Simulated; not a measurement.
Consider EuFe2P2, space group I4/mmm.

```xyz
10
Lattice="-1.8880 1.8880 5.4011 3.7760 -3.7760 10.8023 1.8880 1.8880 -5.4011" Properties=species:S:1:pos:R:3 pbc="T T T"
Eu    0.0000    0.0000    0.0000
Eu    1.8880   -1.8880    5.4011
Fe    0.0000    1.8880    2.7006
Fe    1.8880    0.0000    8.1017
Fe    1.8880    0.0000    2.7006
Fe    3.7760   -1.8880    8.1017
P     0.0000    0.0000    7.0290
P     1.8880   -1.8880   12.4301
P     0.0000    0.0000    3.7733
P     1.8880   -1.8880    9.1745
```

Method: LDA with U = 6 eV on Eu f; plane-wave spin-polarised DFT, collinear, default PAW files, self-consistent single point. Settings: cutoff 420 eV, 14×7×14 k-mesh, Fermi-Dirac occupations, smearing width 0.15 eV, search for lower states off, initial order antiferro q=(0,1/2,0) +-+--+, supercell matrix ([1, 0, 0], [0, 2, 0], [0, 0, 1]), start orbitals atoms, starting moments 7 -7 2.8 -2.8 -2.8 2.8 0 0 0 0 μB. Functional: LDA with U = 6 eV on Eu f. The cell is a computed entry of a database, at its computed volume; whether it is the phase that this substance takes at low temperature was not checked, so the results belong to this structure alone. The program's own search for lower states was off in the run that this rests on. The 4f shell is half filled, so it carries no orbital moment to first order.

**Question.** Give the site moment at this level of theory.

By Hund's rule a half-filled 4f shell holds seven parallel spins, so Eu carries about 7 μB. Opposed moments of equal size cancel, so the cell has no net moment. Symmetry leaves 3 kinds of site among the 10 atoms, and equivalent atoms carry values of equal size. Of the site moment by atom, the largest in size is 6.86 μB, on Eu1.

Site moment by atom:

```csv
atom,site moment (μB)
Eu1,6.86
Eu2,-6.86
Fe3,-0.01
Fe4,0.01
Fe5,0.01
Fe6,-0.01
P7,0.00
P8,0.00
P9,0.00
P10,0.00
```

The run (SCF, LDA+U, spin-polarised, EuFe2P2, 10 atoms, k-mesh 14×7×14, cutoff 420 eV) took 4.1 min on 4 threads of Arm Neoverse V2, shared host.

[Logs and program files are shortened in this print: banners, set-up blocks, solver, clock and traceback lines can be left out without a mark of their own.]

[Logs are printed without paths, hosts, clocks, repeated set-up lines and the standing remarks that a program may print on its own settings, such as how far it seeks lower states.]

[Hosts, paths, dates, database ids (printed as entryN), source tags and the programs' standing remarks are cut or masked in the printed files.]

[Where a cell is said to come from a database of computed structures, the database is the Materials Project.]
